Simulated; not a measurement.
# VSe2: parallel and opposed starts

Wanted: the moments of VSe2 and the energy of each order that was tried.

Main program and level: unnamed code; PBEsol with U = 3.2 eV on V d; plane-wave spin-polarised DFT, collinear, default PAW files, self-consistent single point.

Report form: the programs' logs are mostly left out.

In doubt: warnings of the run leave room for a lower electronic state (step 4), so energies may not be the lowest and differences between runs may mislead.

### Step 1. Set-up

Symmetry: P-3m1, No. 164, trigonal system. The conventional cell has a = 3.356 Å, b = 3.356 Å, c = 6.104 Å, α = 90.00°, β = 90.00°, γ = 120.00°. V has 6 Se at 2.43 Å nearest. Nearest to Se lie 3 V at 2.43 Å. Farther neighbours and most contacts between anions are not listed.

### Step 2. Run 1 (ferro +)

The first start has every moment pointing the same way.

input.yaml reads:

```yaml
crystal:
  lattice:
    - [3.356, 0.0, 0.0]
    - [-1.678, 2.906381, 0.0]
    - [0.0, 0.0, 6.104]
  atoms:
    - { symbol: V, position: [0.0, 0.0, 0.0], spin: 2.0 }
    - { symbol: Se, position: [0.66666667, 0.33333333, 0.75872906] }
    - { symbol: Se, position: [0.33333333, 0.66666667, 0.24127094] }
magnetization:
  spin_polarized: true
kpoints:
  mp_grid: { grid: [10, 10, 6] }
hamiltonian:
  xc: pbesol
  hubbard: { sites: [{ species: V, l: d, u_eff: 3.2 }] }
scf:
  occupations: { method: fermi_dirac, width: 0.1 }
checkpoint:
  write: ground.run
  compress: false
  write_wavefunctions: false
  write_every: 100000
output:
  write_density: true
  write_potential: true
  elf: true
  volumetric_format: npy
```

Run with:

```sh
dft run input.yaml --threads 4 --pin off --max-ram 8192MiB --backend cpu --events-out ev --progress --plain --runs-dir out
```

Wall time 3.3 min (4 threads of Arm Neoverse V1, shared host); peak memory 2.6 GiB; 13 min of CPU time.

Site moment by atom:

```tsv
atom	site moment (μB)
V1	1.43
Se2	-0.16
Se3	-0.16
```

The run ends ferromagnetic, with moments up to 1.43 μB.

Spin density in the ac plane at fractional y = 0.000, with atoms of V within 0.2 Å of it.

Ten even steps from '0' (0.0 e/Å³) to '9' (2.0 e/Å³), each cell a mean:
```
75310000000000246
22110000000000122
00000000000000000
00000000000000000
00000000000000000
00000000000000000
00000000000000000
00000000000000000
00000000000000000
00000000000000000
00000000000000000
00000000000000000
00000000000000000
00000000000000000
00000000000000000
00000000000000000
00000000000000000
00000000000000000
00000000000000000
00000000000000000
00000000000000000
12110000000000111
65320000000000135
98520000000000248
```
Columns run along a (3.4 Å), rows up along c (6.1 Å). Atoms in or near the plane, at fractional coordinates: V at (0.00, 0.00).

Valence density in the ac plane at fractional y = 0.000, with atoms of V within 0.2 Å of it. It is the smooth field of the valence electrons, not physical close to the nuclei.

Ten steps, logarithmic in the rise over the least value, from '_' (0 e/Å³) to '@' (16 e/Å³), each cell a mean:
```
@@@@%%**--::............::--**%%@@
####**==--::::........::::--++**##
++====--::::::::::::::::::::--==++
::::::::::::::::::::::::::::::::::
........::::::::----::::::::......
..........::::::----::::::........
____......::::::::::::::::......__
________......::::::::......______
__________................________
______________........____________
__________________________________
__________________________________
__________________________________
________________..________________
__________................________
________......::::::::......______
______......::::::::::::......____
..........::::::----::::::........
........::::::::----::::::::......
......::::::::::::::::::::::::....
====--::::::::::::::::::::::::--==
####**==--::::::::::::::::--==**##
@@%%##**--::............::--**##%%
@@@@%%**==::............::==**%%@@
```
Columns run along a (3.4 Å), rows up along c (6.1 Å). Atoms in or near the plane, at fractional coordinates: V at (0.00, 0.00).

ELF in the ac plane at fractional y = 0.000, with atoms of V within 0.2 Å of it. It is the smooth field of the valence electrons, not physical close to the nuclei.

Ten even steps from '0' (0.01) to '9' (0.75), each cell a mean:
```
99973113443113799
98852235665322588
44322467887642234
00125789998874210
01246899999986421
11357899999987421
11246899999986421
01135789999875311
00123578888753210
00012345665432100
00000111221110000
00000000000000000
00000011111100000
00001234554321000
00013578888753100
01125789999875211
11246899999986421
11247899999987531
11246899999987421
00135789999875310
22223578888753222
88752246666422478
99973123443213799
89983112332113899
```
Columns run along a (3.4 Å), rows up along c (6.1 Å). Atoms in or near the plane, at fractional coordinates: V at (0.00, 0.00).

### Step 3. Run 2 (antiferro q=(0,1/2,1/2) +−)

Wavevectors q are in fractions of the reciprocal vectors of the first cell as typed.

Opposed moments come next.

To compare like with like, the orbital state of the lowest run so far is carried over.

This order needs a doubled cell of 6 atoms.

input.yaml reads:

```yaml
crystal:
  lattice:
    - [3.356, 0.0, 0.0]
    - [-3.356, 5.812762, 0.0]
    - [-1.678, 2.906381, 6.104]
  atoms:
    - { symbol: V, position: [0.0, 0.0, 0.0], spin: 2.0 }
    - { symbol: V, position: [0.0, 0.5, 0.0], spin: -2.0 }
    - { symbol: Se, position: [0.66666667, 0.787302135, 0.75872906] }
    - { symbol: Se, position: [0.66666667, 0.287302135, 0.75872906] }
    - { symbol: Se, position: [0.33333333, 0.212697865, 0.24127094] }
    - { symbol: Se, position: [0.33333333, 0.712697865, 0.24127094] }
magnetization:
  spin_polarized: true
kpoints:
  mp_grid: { grid: [10, 5, 10] }
hamiltonian:
  xc: pbesol
  hubbard:
    occupation_matrices:
      a0_more:
        matrix:
          - [0.2563, -0.0141, -0.0082, 0.0225, 0.039]
          - [-0.0141, 0.6336, 0.011, -0.0307, -0.1801]
          - [-0.0082, 0.011, 0.6209, -0.1446, -0.0307]
          - [0.0225, -0.0307, -0.1446, 0.5704, 0.1044]
          - [0.039, -0.1801, -0.0307, 0.1044, 0.6909]
      a0_less:
        matrix:
          - [0.1161, 0.0016, 0.0009, -0.001, -0.0017]
          - [0.0016, 0.2814, 0.0024, 0.0027, 0.1138]
          - [0.0009, 0.0024, 0.2786, 0.1107, 0.0027]
          - [-0.001, 0.0027, 0.1107, 0.1791, -0.0033]
          - [-0.0017, 0.1138, 0.0027, -0.0033, 0.1753]
    sites:
      - { site: 0, l: d, u_eff: 3.2, starting_ns: [{ spin: up, occupation_matrix: a0_more }, { spin: down, occupation_matrix: a0_less }] }
      - { site: 1, l: d, u_eff: 3.2, starting_ns: [{ spin: up, occupation_matrix: a0_less }, { spin: down, occupation_matrix: a0_more }] }
scf:
  occupations: { method: fermi_dirac, width: 0.1 }
  lower_state_search: "off"
checkpoint:
  write: ground.run
  compress: false
  write_wavefunctions: false
  write_every: 100000
```

It took 100 s on 4 threads; peak memory 2.6 GiB; 6.5 min of CPU time.

Site moment by atom:

```tsv
atom	site moment (μB)
V1	1.41
V2	-1.41
Se3	0.03
Se4	-0.03
Se5	0.03
Se6	-0.03
```

The run ends antiferromagnetic, with moments up to 1.41 μB, 7.78 meV an atom below the first run in free energy.

### Step 4. Order 3, typed as antiferro q=(0,0,1/2) +−

A self-consistent run from these starting moments shows which magnetic state they lead to.

The shells start from the occupation matrices of the lowest run so far, in the hope that the orders share one orbital state.

This order needs a doubled cell of 6 atoms.

This run holds the same structure in another cell (b 6.712 → 3.356 Å, c 6.966 → 12.208 Å, α 61.2 → 90.0°, β 103.9 → 90.0°).

input.yaml reads:

```yaml
crystal:
  lattice:
    - [3.356, 0.0, 0.0]
    - [-1.678, 2.906381, 0.0]
    - [0.0, 0.0, 12.208]
  atoms:
    - { symbol: V, position: [0.0, 0.0, 0.0], spin: 2.0 }
    - { symbol: V, position: [0.0, 0.0, 0.5], spin: -2.0 }
    - { symbol: Se, position: [0.66666667, 0.33333333, 0.37936453] }
    - { symbol: Se, position: [0.66666667, 0.33333333, 0.87936453] }
    - { symbol: Se, position: [0.33333333, 0.66666667, 0.12063547] }
    - { symbol: Se, position: [0.33333333, 0.66666667, 0.62063547] }
magnetization:
  spin_polarized: true
kpoints:
  mp_grid: { grid: [10, 10, 3] }
hamiltonian:
  xc: pbesol
  hubbard:
    occupation_matrices:
      a0_more:
        matrix:
          - [0.2607, 0.0, -0.0931, 0.1564, 0.0]
          - [0.0, 0.6245, 0.0, 0.0, -0.1864]
          - [-0.0931, 0.0, 0.6048, -0.1834, 0.0]
          - [0.1564, 0.0, -0.1834, 0.63, -0.0001]
          - [0.0, -0.1864, 0.0, -0.0001, 0.644]
      a0_less:
        matrix:
          - [0.1286, 0.0, -0.0129, -0.0141, 0.0]
          - [0.0, 0.3112, 0.0, 0.0, 0.1176]
          - [-0.0129, 0.0, 0.277, 0.112, 0.0]
          - [-0.0141, 0.0, 0.112, 0.1745, 0.0]
          - [0.0, 0.1176, 0.0, 0.0, 0.1622]
    sites:
      - { site: 0, l: d, u_eff: 3.2, starting_ns: [{ spin: up, occupation_matrix: a0_more }, { spin: down, occupation_matrix: a0_less }] }
      - { site: 1, l: d, u_eff: 3.2, starting_ns: [{ spin: up, occupation_matrix: a0_less }, { spin: down, occupation_matrix: a0_more }] }
scf:
  occupations: { method: fermi_dirac, width: 0.1 }
  lower_state_search: "off"
checkpoint:
  write: ground.run
  compress: false
  write_wavefunctions: false
  write_every: 100000
```

The job ended after 58 s (4 threads; peak memory 1.6 GiB).

Site moment by atom:

```tsv
atom	site moment (μB)
V1	1.48
V2	-1.48
Se3	0.15
Se4	-0.15
Se5	-0.15
Se6	0.15
```

The run ends antiferromagnetic, with moments up to 1.48 μB, 1.93 meV an atom above the first run in free energy.

### Step 5. Run 4 (antiferro q=(0,1/2,0) +−)

To compare like with like, the orbital state of the lowest run so far is carried over.

This order needs a doubled cell of 6 atoms.

This run holds the same structure in another cell (b 3.356 → 6.712 Å, c 12.208 → 6.104 Å).

input.yaml, the sections that differ from step 4:

```yaml
crystal:
  lattice:
    - [3.356, 0.0, 0.0]
    - [-3.356, 5.812762, 0.0]
    - [0.0, 0.0, 6.104]
  atoms:
    - { symbol: V, position: [0.0, 0.0, 0.0], spin: 2.0 }
    - { symbol: V, position: [0.0, 0.5, 0.0], spin: -2.0 }
    - { symbol: Se, position: [0.66666667, 0.166666665, 0.75872906] }
    - { symbol: Se, position: [0.66666667, 0.666666665, 0.75872906] }
    - { symbol: Se, position: [0.33333333, 0.333333335, 0.24127094] }
    - { symbol: Se, position: [0.33333333, 0.833333335, 0.24127094] }
kpoints:
  mp_grid: { grid: [10, 5, 6] }
# magnetization, hamiltonian, scf, checkpoint: as in step 4
```

The job ended after 95 s (4 threads; peak memory 1.8 GiB).

The run ends antiferromagnetic, with moments up to 1.42 μB, 8.81 meV an atom below the first run in free energy.

### Step 6. Order 5, typed as antiferro q=(0,1/2,1/2) +−

The same order again, its shells started from the orbital state of the lowest run.

input.yaml reads:

```yaml
crystal:
  lattice:
    - [3.356, 0.0, 0.0]
    - [-3.356, 5.812762, 0.0]
    - [-1.678, 2.906381, 6.104]
  atoms:
    - { symbol: V, position: [0.0, 0.0, 0.0], spin: 2.0 }
    - { symbol: V, position: [0.0, 0.5, 0.0], spin: -2.0 }
    - { symbol: Se, position: [0.66666667, 0.787302135, 0.75872906] }
    - { symbol: Se, position: [0.66666667, 0.287302135, 0.75872906] }
    - { symbol: Se, position: [0.33333333, 0.212697865, 0.24127094] }
    - { symbol: Se, position: [0.33333333, 0.712697865, 0.24127094] }
magnetization:
  spin_polarized: true
kpoints:
  mp_grid: { grid: [10, 5, 10] }
hamiltonian:
  xc: pbesol
  hubbard:
    occupation_matrices:
      a0_more:
        matrix:
          - [0.2642, 0.0, -0.0969, 0.158, 0.0]
          - [0.0, 0.6233, 0.0, 0.0, -0.1867]
          - [-0.0969, 0.0, 0.6051, -0.1828, 0.0]
          - [0.158, 0.0, -0.1828, 0.6242, 0.0]
          - [0.0, -0.1867, 0.0, 0.0, 0.6524]
      a0_less:
        matrix:
          - [0.1278, 0.0, -0.0126, -0.0136, 0.0]
          - [0.0, 0.3104, 0.0, 0.0, 0.1169]
          - [-0.0126, 0.0, 0.2757, 0.1117, 0.0]
          - [-0.0136, 0.0, 0.1117, 0.1742, 0.0]
          - [0.0, 0.1169, 0.0, 0.0, 0.1612]
    sites:
      - { site: 0, l: d, u_eff: 3.2, starting_ns: [{ spin: up, occupation_matrix: a0_more }, { spin: down, occupation_matrix: a0_less }] }
      - { site: 1, l: d, u_eff: 3.2, starting_ns: [{ spin: up, occupation_matrix: a0_less }, { spin: down, occupation_matrix: a0_more }] }
scf:
  occupations: { method: fermi_dirac, width: 0.1 }
  lower_state_search: "off"
checkpoint:
  write: ground.run
  compress: false
  write_wavefunctions: false
  write_every: 100000
```

Run time: 79 s. Hardware: 4 threads; peak memory 1.7 GiB; 5.1 min of CPU time.

The run ends antiferromagnetic, with moments up to 1.41 μB, 7.78 meV an atom below the first run in free energy.

It ends on the same state as the earlier run of this order.

### Step 7. Run 6 (ferro +)

The same order again, its shells started from the orbital state of the lowest run.

input.yaml reads:

```yaml
crystal:
  lattice:
    - [3.356, 0.0, 0.0]
    - [-1.678, 2.906381, 0.0]
    - [0.0, 0.0, 6.104]
  atoms:
    - { symbol: V, position: [0.0, 0.0, 0.0], spin: 2.0 }
    - { symbol: Se, position: [0.66666667, 0.33333333, 0.75872906] }
    - { symbol: Se, position: [0.33333333, 0.66666667, 0.24127094] }
magnetization:
  spin_polarized: true
kpoints:
  mp_grid: { grid: [10, 10, 6] }
hamiltonian:
  xc: pbesol
  hubbard:
    occupation_matrices:
      a0_more:
        matrix:
          - [0.2642, 0.0, -0.0969, 0.158, 0.0]
          - [0.0, 0.6233, 0.0, 0.0, -0.1867]
          - [-0.0969, 0.0, 0.6051, -0.1828, 0.0]
          - [0.158, 0.0, -0.1828, 0.6242, 0.0]
          - [0.0, -0.1867, 0.0, 0.0, 0.6524]
      a0_less:
        matrix:
          - [0.1278, 0.0, -0.0126, -0.0136, 0.0]
          - [0.0, 0.3104, 0.0, 0.0, 0.1169]
          - [-0.0126, 0.0, 0.2757, 0.1117, 0.0]
          - [-0.0136, 0.0, 0.1117, 0.1742, 0.0]
          - [0.0, 0.1169, 0.0, 0.0, 0.1612]
    sites:
      - { site: 0, l: d, u_eff: 3.2, starting_ns: [{ spin: up, occupation_matrix: a0_more }, { spin: down, occupation_matrix: a0_less }] }
scf:
  occupations: { method: fermi_dirac, width: 0.1 }
  lower_state_search: "off"
checkpoint:
  write: ground.run
  compress: false
  write_wavefunctions: false
  write_every: 100000
```

It took 19 s on 4 threads; peak memory 0.76 GiB; 73 s of CPU time.

The run ends ferromagnetic, with moments up to 1.47 μB, 0.564 meV an atom above the first run in free energy.

It lies 0.564 meV an atom above the earlier run of this order.

Between step 2 and this run (lower state search off and start orbitals matrices of the lowest run) the value for the largest site moment moves from 1.43 μB to 1.47 μB (+3 %).

### Step 8. Start 7: antiferro q=(0,0,1/2) +−

An open shell under U can end in several orbital states, so this order is run again from the occupation matrices of the lowest run so far.

input.yaml, as its differences from that of step 7:

```diff
@@ -4,7 +4,10 @@
     - [-1.678, 2.906381, 0.0]
-    - [0.0, 0.0, 6.104]
+    - [0.0, 0.0, 12.208]
   atoms:
     - { symbol: V, position: [0.0, 0.0, 0.0], spin: 2.0 }
-    - { symbol: Se, position: [0.66666667, 0.33333333, 0.75872906] }
-    - { symbol: Se, position: [0.33333333, 0.66666667, 0.24127094] }
+    - { symbol: V, position: [0.0, 0.0, 0.5], spin: -2.0 }
+    - { symbol: Se, position: [0.66666667, 0.33333333, 0.37936453] }
+    - { symbol: Se, position: [0.66666667, 0.33333333, 0.87936453] }
+    - { symbol: Se, position: [0.33333333, 0.66666667, 0.12063547] }
+    - { symbol: Se, position: [0.33333333, 0.66666667, 0.62063547] }
 magnetization:
@@ -12,3 +15,3 @@
 kpoints:
-  mp_grid: { grid: [10, 10, 6] }
+  mp_grid: { grid: [10, 10, 3] }
 hamiltonian:
@@ -33,2 +36,3 @@
       - { site: 0, l: d, u_eff: 3.2, starting_ns: [{ spin: up, occupation_matrix: a0_more }, { spin: down, occupation_matrix: a0_less }] }
+      - { site: 1, l: d, u_eff: 3.2, starting_ns: [{ spin: up, occupation_matrix: a0_less }, { spin: down, occupation_matrix: a0_more }] }
 scf:
```

Wall time 33 s (4 threads); peak memory 1.1 GiB; 2.1 min of CPU time.

The program warns that the typed orbital occupations were not kept in this run.

The run ends antiferromagnetic, with moments up to 1.46 μB, 1.71 meV an atom above the first run in free energy.

It lies 0.220 meV an atom below the earlier run of this order.

### Step 9. Ranking

Lowest of the starts tried; no proof of the ground state. Ranking, by row:

```tsv
typed order	final state	order kept	energy over the lowest (meV an atom)	energy (meV a magnetic atom)	largest moment (μB)	net moment (μB a cell)	atoms
antiferro q=(0,1/2,0) +-	antiferromagnetic	yes	0	0	1.423	0	6
antiferro q=(0,1/2,1/2) +-	antiferromagnetic	yes	1.024	3.073	1.415	0	6
ferro +	ferromagnetic	yes	8.807	26.42	1.43	1.22	3
antiferro q=(0,0,1/2) +-	antiferromagnetic	yes	10.52	31.56	1.459	0	6
```

### Step 10. Against a Heisenberg model

Couplings from a run on the lowest state (constrained moments), for some of the shells:

```tsv
pair	distance (Å)	mean J (meV)	range within the shell (meV)
V–V	3.36	-3.94	9.0
V–V	5.81	2.35	1.3
V–V	6.10	0.253	0
V–V	6.71	3.08	0.21
V–V	6.97	0.076	0.18
V–V	8.43	-0.0405	0.091
V–V	8.88	0.389	0.54
V–V	9.07	0.00130	0.097
```

With E = −Σ J e·e over ordered pairs, summed pair by pair out to 11.63 Å, the orders cost (meV a magnetic atom):

```tsv
typed order	self-consistent	from the couplings
antiferro q=(0,1/2,0) +-	0.0	0.0
antiferro q=(0,1/2,1/2) +-	3.1	2.5
ferro +	26.4	35.4
antiferro q=(0,0,1/2) +-	31.6	36.3
```

### Step 11. Summary of results

```yaml
lowest_state_found: antiferromagnetic (typed antiferro q=(0,1/2,0) +−)
largest_site_moment_in_that_state: 1.42 μB
net_moment_a_cell_in_that_state: 0 μB
next_state: antiferromagnetic, 3.07 meV a magnetic atom higher
```

What this shows: Of the runs that finished, the antiferromagnetic state from the start «antiferro q=(0,1/2,0) +−» lies lowest, with moments up to 1.42 μB, 3.1 meV a magnetic atom below the next, another antiferromagnetic state. The moments on V change by no more than 4 % between the orders, so they keep their size. Some runs did not keep the orbital occupations they were started from; how far that moves their energies was not tested. The couplings rank the orders as the self-consistent runs do; the largest miss is 8.99 meV, on an order at 26.4 meV. These are free energies at a smearing of 0.1 eV.

To bear in mind: The k meshes of the cells are not all equivalent, which blurs small differences. Only free energies at a smearing of 0.1 eV are compared; with states at the Fermi level the differences shift at zero width. Only the starts of this study were tried, which is no proof of the ground state: further patterns and wavevectors are not in the ranking. The cell is a database entry; whether it is the phase that this substance takes at low temperature was not checked, so the results belong to this structure alone. The program's own search for lower states was off in the run that this rests on. This state has no gap, for one spin at least. Whether the real crystal is a metal was not checked: correlation or a distortion that this level or cell lacks can open a gap in such compounds, and a U can create order in a metal.

[Logs and program files are shortened in this print: banners, set-up blocks, solver, clock and traceback lines can be left out without a mark of their own.]

[Logs are printed without paths, hosts, clocks, repeated set-up lines and the standing remarks that a program may print on its own settings, such as how far it seeks lower states.]

[Hosts, paths, dates, database ids (printed as entryN), source tags and the programs' standing remarks are cut or masked in the printed files.]

[Where a cell is said to come from a database of computed structures, the database is the Materials Project.]
